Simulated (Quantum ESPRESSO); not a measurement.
**MnAu4: parallel moments in the primitive cell**

Aim: the moments that MnAu4 holds when they start parallel.

Program: Quantum ESPRESSO 7.5. Level of theory: PBEsol; plane waves with GBRV 1.5 PBEsol potentials, no spin-orbit coupling. Results are calculated unless marked as measured.

## (1) The structure

It takes space group I4/m (No. 87, tetragonal). Conventional cell: a = 6.531 Å, b = 6.531 Å, c = 4.002 Å, α = 90.00°, β = 90.00°, γ = 90.00°. Mn has 12 Au at 2.86 to 2.93 Å nearest. Au has 9 Au at 2.85 to 2.98 Å and 3 Mn at 2.86 to 2.93 Å nearest. Farther neighbours are not listed.

As a file:

```cif
data_structure
_symmetry_space_group_name_H-M 'P 1'
_symmetry_Int_Tables_number 1
_cell_length_a 5.0327
_cell_length_b 5.0327
_cell_length_c 5.0327
_cell_angle_alpha 99.096
_cell_angle_beta 99.096
_cell_angle_gamma 133.142
_cell_volume 85.34
loop_
_atom_site_label
_atom_site_type_symbol
_atom_site_fract_x
_atom_site_fract_y
_atom_site_fract_z
_atom_site_occupancy
Mn1 Mn 0.00000 0.00000 0.00000 1
Au2 Au 0.60154 0.79539 0.39693 1
Au3 Au 0.79539 0.39846 0.19384 1
Au4 Au 0.20461 0.60154 0.80616 1
Au5 Au 0.39846 0.20461 0.60307 1
```

The cell comes from Materials Project 2023-11-01, a database of computed structures, and need not be the stable phase.

## (2) Run 1, typed as ferro +

The signs are those of the starting moments on the seeded atoms, the atoms that are given a moment.

ASE passes magmoms on as starting_magnetization. pw.x reads values of 1 or more as Bohr magnetons; where all are smaller, it reads them as fractions of the valence charge.

Input file pw.py:

```python
from ase import Atoms
from ase.calculators.espresso import Espresso, EspressoProfile

atoms = Atoms(['Mn', 'Au', 'Au', 'Au', 'Au'],
    cell=[[-3.26527665, 3.26527665, 2.00105868],
         [3.26527665, -3.26527665, 2.00105868],
         [3.26527665, 3.26527665, -2.00105868]],
    scaled_positions=[[0.0, 0.0, 0.0],
         [0.60154496, 0.79538826, 0.39693323],
         [0.79538826, 0.39845504, 0.1938433],
         [0.20461174, 0.60154496, 0.8061567],
         [0.39845504, 0.20461174, 0.60306677]],
    pbc=True,
    magmoms=[3.5, 0.0, 0.0, 0.0, 0.0])
input_data = {
    'control': {'calculation': 'scf', 'prefix': 'pwscf', 'outdir': './tmp', 'disk_io': 'nowf'},
    'system': {'ecutwfc': 40.0, 'ecutrho': 280.0, 'nbnd': 41, 'occupations': 'smearing', 'smearing': 'fd', 'degauss': 0.00999582, 'nspin': 2},
    'electrons': {'conv_thr': 1e-08, 'electron_maxstep': 150, 'mixing_beta': 0.3},
}
atoms.calc = Espresso(
    profile=EspressoProfile(command='mpirun -n 4 pw.x -nk 4', pseudo_dir='pseudo'),
    pseudopotentials={'Mn': 'mn_pbesol_v1.5.uspp.F.UPF', 'Au': 'au_pbesol_v1.uspp.F.UPF'},
    input_data=input_data,
    kpts=(8, 8, 8),
    koffset=(0, 0, 0))
atoms.get_potential_energy()
energy = atoms.calc.results['free_energy']
print(f'free energy: {energy:.6f} eV')
print('site moments (muB):', atoms.get_magnetic_moments().round(3))
```

Input file espresso.pwi:

```
&CONTROL
   calculation      = 'scf'
   outdir           = './tmp'
   prefix           = 'pwscf'
   disk_io          = 'nowf'
   pseudo_dir       = 'pseudo'
/
&SYSTEM
   nbnd             = 41
   ecutwfc          = 40.0
   ecutrho          = 280.0
   occupations      = 'smearing'
   degauss          = 0.00999582
   smearing         = 'fd'
   nspin            = 2
   starting_magnetization(1) = 3.5
   starting_magnetization(2) = 0.0
   ntyp             = 2
   nat              = 5
   ibrav            = 0
/
&ELECTRONS
   electron_maxstep = 150
   conv_thr         = 1e-08
   mixing_beta      = 0.3
/
&IONS
/
&CELL
/
&FCP
/
&RISM
/
ATOMIC_SPECIES
Mn  54.938044 mn_pbesol_v1.5.uspp.F.UPF
Au  196.966569 au_pbesol_v1.uspp.F.UPF

K_POINTS automatic
8 8 8  0 0 0

CELL_PARAMETERS angstrom
-3.26527665000000 3.26527665000000 2.00105868000000
3.26527665000000 -3.26527665000000 2.00105868000000
3.26527665000000 3.26527665000000 -2.00105868000000

ATOMIC_POSITIONS angstrom
Mn  0.0000000000 0.0000000000 0.0000000000  
Au  1.9290488088 0.6631448063 2.0010586600  
Au  -0.6631447736 1.9290487761 2.0010586800  
Au  3.9284214236 1.3362278739 0.0000000000  
Au  1.3362278412 2.6021318437 0.0000000200
```

Command:

```
$ OMP_NUM_THREADS=1 python3 pw.py > pw.log
```

Output:

```text
free energy: -9117.193063 eV
site moments (muB): [4.018 0.026 0.026 0.026 0.026]

--- espresso.pwo ---
Program PWSCF v.7.5 starts

Warning: card &CELL ignored
Warning: card &FCP ignored
Warning: card &RISM ignored

     Message from routine setup:
     using ibrav=0 with symmetry is DISCOURAGED, use correct ibrav instead

     K-points division:     npool     =       4
     Subspace diagonalization in iterative solution of the eigenvalue problem:

     G-vector sticks info
     --------------------
     sticks:   dense  smooth     PW     G-vecs:    dense   smooth      PW
     Sum        1479     841    289                45561    19659    4013

     Using Slab Decomposition

     bravais-lattice index     =            0
     lattice parameter (alat)  =       9.5105  a.u.
     unit-cell volume          =     575.9123 (a.u.)^3
     number of atoms/cell      =            5
     number of atomic types    =            2
     number of electrons       =        59.00
     number of Kohn-Sham states=           41
     kinetic-energy cutoff     =      40.0000  Ry
     charge density cutoff     =     280.0000  Ry
     scf convergence threshold =      1.0E-08
     mixing beta               =       0.3000
     number of iterations used =            8  plain     mixing
     Exchange-correlation= SLA  PW   PSX  PSC
                           (   1   4  10   8   0   0   0)

     celldm(1)=   9.510468  celldm(2)=   0.000000  celldm(3)=   0.000000
     celldm(4)=   0.000000  celldm(5)=   0.000000  celldm(6)=   0.000000

     crystal axes: (cart. coord. in units of alat)
               a(1) = (  -0.648809   0.648809   0.397610 )
               a(2) = (   0.648809  -0.648809   0.397610 )
               a(3) = (   0.648809   0.648809  -0.397610 )

     reciprocal axes: (cart. coord. in units 2 pi/alat)
               b(1) = ( -0.000000  0.770643  1.257515 )
               b(2) = (  0.770643 -0.000000  1.257515 )
               b(3) = (  0.770643  0.770643  0.000000 )

     PseudoPot. # 1 for Mn read from file:
     mn_pbesol_v1.5.uspp.F.UPF
     Pseudo is Ultrasoft + core correction, Zval = 15.0
     Generated by new atomic code, or converted to UPF format
     Using radial grid of  859 points,  6 beta functions with:
                l(1) =   0
                l(2) =   0
                l(3) =   1
                l(4) =   1
                l(5) =   2
                l(6) =   2
     Q(r) pseudized with  8 coefficients,  rinner =    0.950   0.950   0.950
                                                       0.950   0.950

     PseudoPot. # 2 for Au read from file:
     au_pbesol_v1.uspp.F.UPF
     Pseudo is Ultrasoft + core correction, Zval = 11.0
     Generated by new atomic code, or converted to UPF format
     Using radial grid of  985 points,  7 beta functions with:
                l(1) =   0
                l(2) =   0
                l(3) =   1
                l(4) =   1
                l(5) =   2
                l(6) =   2
                l(7) =   3
     Q(r) pseudized with  6 coefficients,  rinner =    1.900   1.900   1.900
                                                       1.900   1.900   1.900
                                                       1.900

     atomic species   valence    mass     pseudopotential
     Mn               15.00    54.93804     Mn( 1.00)
     Au               11.00   196.96657     Au( 1.00)

     Starting magnetic structure
     atomic species   magnetization
     Mn              0.233
     Au              0.000

      8 Sym. Ops., with inversion, found

   Cartesian axes

     site n.     atom                  positions (alat units)
         1        Mn     tau(   1) = (   0.0000000   0.0000000   0.0000000  )
         2        Au     tau(   2) = (   0.3833012   0.1317666   0.3976096  )
         3        Au     tau(   3) = (  -0.1317666   0.3833012   0.3976096  )
         4        Au     tau(   4) = (   0.7805758   0.2655079   0.0000000  )
         5        Au     tau(   5) = (   0.2655079   0.5170426   0.0000000  )

     number of k points=    78  Fermi-Dirac smearing, width (Ry)=  0.0100
                       cart. coord. in units 2pi/alat
        k(    1) = (   0.0000000   0.0000000   0.0000000), wk =   0.0019531
        k(    2) = (   0.0963303   0.0963303   0.0000000), wk =   0.0078125
        k(    3) = (   0.1926607   0.1926607   0.0000000), wk =   0.0078125
        k(    4) = (   0.2889910   0.2889910   0.0000000), wk =   0.0078125
        k(    5) = (  -0.3853213  -0.3853213   0.0000000), wk =   0.0039062
        [... 73 further k-points ...]

     Dense  grid:    45561 G-vectors     FFT dimensions: (  54,  54,  54)

     Smooth grid:    19659 G-vectors     FFT dimensions: (  40,  40,  40)

     Check: negative core charge=   -0.000009
     Generating pointlists ...
     new r_m :   0.2342 (alat units)  2.2274 (a.u.) for type    1
     new r_m :   0.2335 (alat units)  2.2206 (a.u.) for type    2

     Initial potential from superposition of free atoms

     starting charge      58.4995, renormalised to      59.0000
     Starting wfcs are   49 randomized atomic wfcs

     Self-consistent Calculation

     iteration #  1     ecut=    40.00 Ry     beta= 0.30
     Davidson diagonalization with overlap
     ethr =  1.00E-02,  avg # of iterations =  3.3

     total energy              =    -669.34215259 Ry
     estimated scf accuracy    <       2.28662733 Ry

     total magnetization       =     3.22 Bohr mag/cell
     absolute magnetization    =     3.38 Bohr mag/cell

     iteration #  2     ecut=    40.00 Ry     beta= 0.30
     Davidson diagonalization with overlap
     ethr =  3.88E-03,  avg # of iterations =  2.1

     total energy              =    -669.25089789 Ry
     estimated scf accuracy    <       9.40821854 Ry

     total magnetization       =     1.52 Bohr mag/cell
     absolute magnetization    =     1.55 Bohr mag/cell

     iteration #  3     ecut=    40.00 Ry     beta= 0.30
     Davidson diagonalization with overlap
     ethr =  3.88E-03,  avg # of iterations =  2.0

     total energy              =    -670.08308069 Ry
     estimated scf accuracy    <       0.03853036 Ry

     total magnetization       =     3.88 Bohr mag/cell
     absolute magnetization    =     4.08 Bohr mag/cell

     [... further iterations left out ...]

     iteration # 13     ecut=    40.00 Ry     beta= 0.30
     Davidson diagonalization with overlap
     ethr =  1.19E-10,  avg # of iterations =  4.6

     negative rho (up, down):  0.000E+00 2.244E-04

     total energy              =    -670.10138899 Ry
     estimated scf accuracy    <       0.00000008 Ry

     total magnetization       =     4.16 Bohr mag/cell
     absolute magnetization    =     4.48 Bohr mag/cell

     iteration # 14     ecut=    40.00 Ry     beta= 0.30
     Davidson diagonalization with overlap
     ethr =  1.19E-10,  avg # of iterations =  2.0

     negative rho (up, down):  0.000E+00 2.241E-04

     total energy              =    -670.10138900 Ry
     estimated scf accuracy    <       0.00000002 Ry

     total magnetization       =     4.16 Bohr mag/cell
     absolute magnetization    =     4.48 Bohr mag/cell

     iteration # 15     ecut=    40.00 Ry     beta= 0.30
     Davidson diagonalization with overlap
     ethr =  3.38E-11,  avg # of iterations =  2.3

     negative rho (up, down):  0.000E+00 2.241E-04

     total energy              =    -670.10138901 Ry
     estimated scf accuracy    <       0.00000001 Ry

     total magnetization       =     4.16 Bohr mag/cell
     absolute magnetization    =     4.48 Bohr mag/cell

     iteration # 16     ecut=    40.00 Ry     beta= 0.30
     Davidson diagonalization with overlap
     ethr =  1.98E-11,  avg # of iterations =  1.2

     negative rho (up, down):  0.000E+00 2.241E-04

     Magnetic moment per site  (integrated on atomic sphere of radius R)
     atom   1 (R=0.234)  charge= 13.6693  magn=  4.0180
     atom   2 (R=0.233)  charge=  9.2721  magn=  0.0260
     atom   3 (R=0.233)  charge=  9.2721  magn=  0.0260
     atom   4 (R=0.233)  charge=  9.2721  magn=  0.0260
     atom   5 (R=0.233)  charge=  9.2721  magn=  0.0260

     End of self-consistent calculation

     Number of k-points >= 100: set verbosity='high' to print the bands.

     the Fermi energy is    14.8126 ev

!    total energy              =    -670.10138901 Ry
     estimated scf accuracy    <          8.9E-10 Ry
     smearing contrib. (-TS)   =      -0.00702020 Ry
     internal energy E=F+TS    =    -670.09436881 Ry

     The total energy is F=E-TS. E is the sum of the following terms:
     one-electron contribution =     -79.61586038 Ry
     hartree contribution      =     100.07363596 Ry
     xc contribution           =    -274.19536740 Ry
     ewald contribution        =    -416.35677699 Ry

     total magnetization       =     4.16 Bohr mag/cell
     absolute magnetization    =     4.48 Bohr mag/cell

     convergence has been achieved in  16 iterations

=------------------------------------------------------------------------------=
   JOB DONE.
=------------------------------------------------------------------------------=
```

Elapsed: 2.5 min, on 4 MPI ranks of Intel Xeon Platinum 8375C at 2.90GHz (Ice Lake), shared host; peak memory 0.99 GiB.

Spin moment in the atom's sphere by atom:

| atom | spin moment in the atom's sphere (μB) |
| --- | --- |
| Mn1 | 4.02 |
| Au2 | 0.03 |
| Au3 | 0.03 |
| Au4 | 0.03 |
| Au5 | 0.03 |

Read from the output:

- smearing term TS: 0.09551 eV
- magnetization: 4.162 μB
- absolute magnetization: 4.485 μB
- final state: ferromagnetic

(Part 1 of 2 ends here.)

[Logs and program files are shortened in this print: banners, set-up blocks, solver, clock and traceback lines can be left out without a mark of their own.]

[Logs are printed without paths, hosts, clocks, repeated set-up lines and the standing remarks that a program may print on its own settings, such as how far it seeks lower states.]

[Hosts, paths, dates, database ids (printed as entryN), source tags and the programs' standing remarks are cut or masked in the printed files.]

[Where a cell is said to come from a database of computed structures, the database is the Materials Project.]
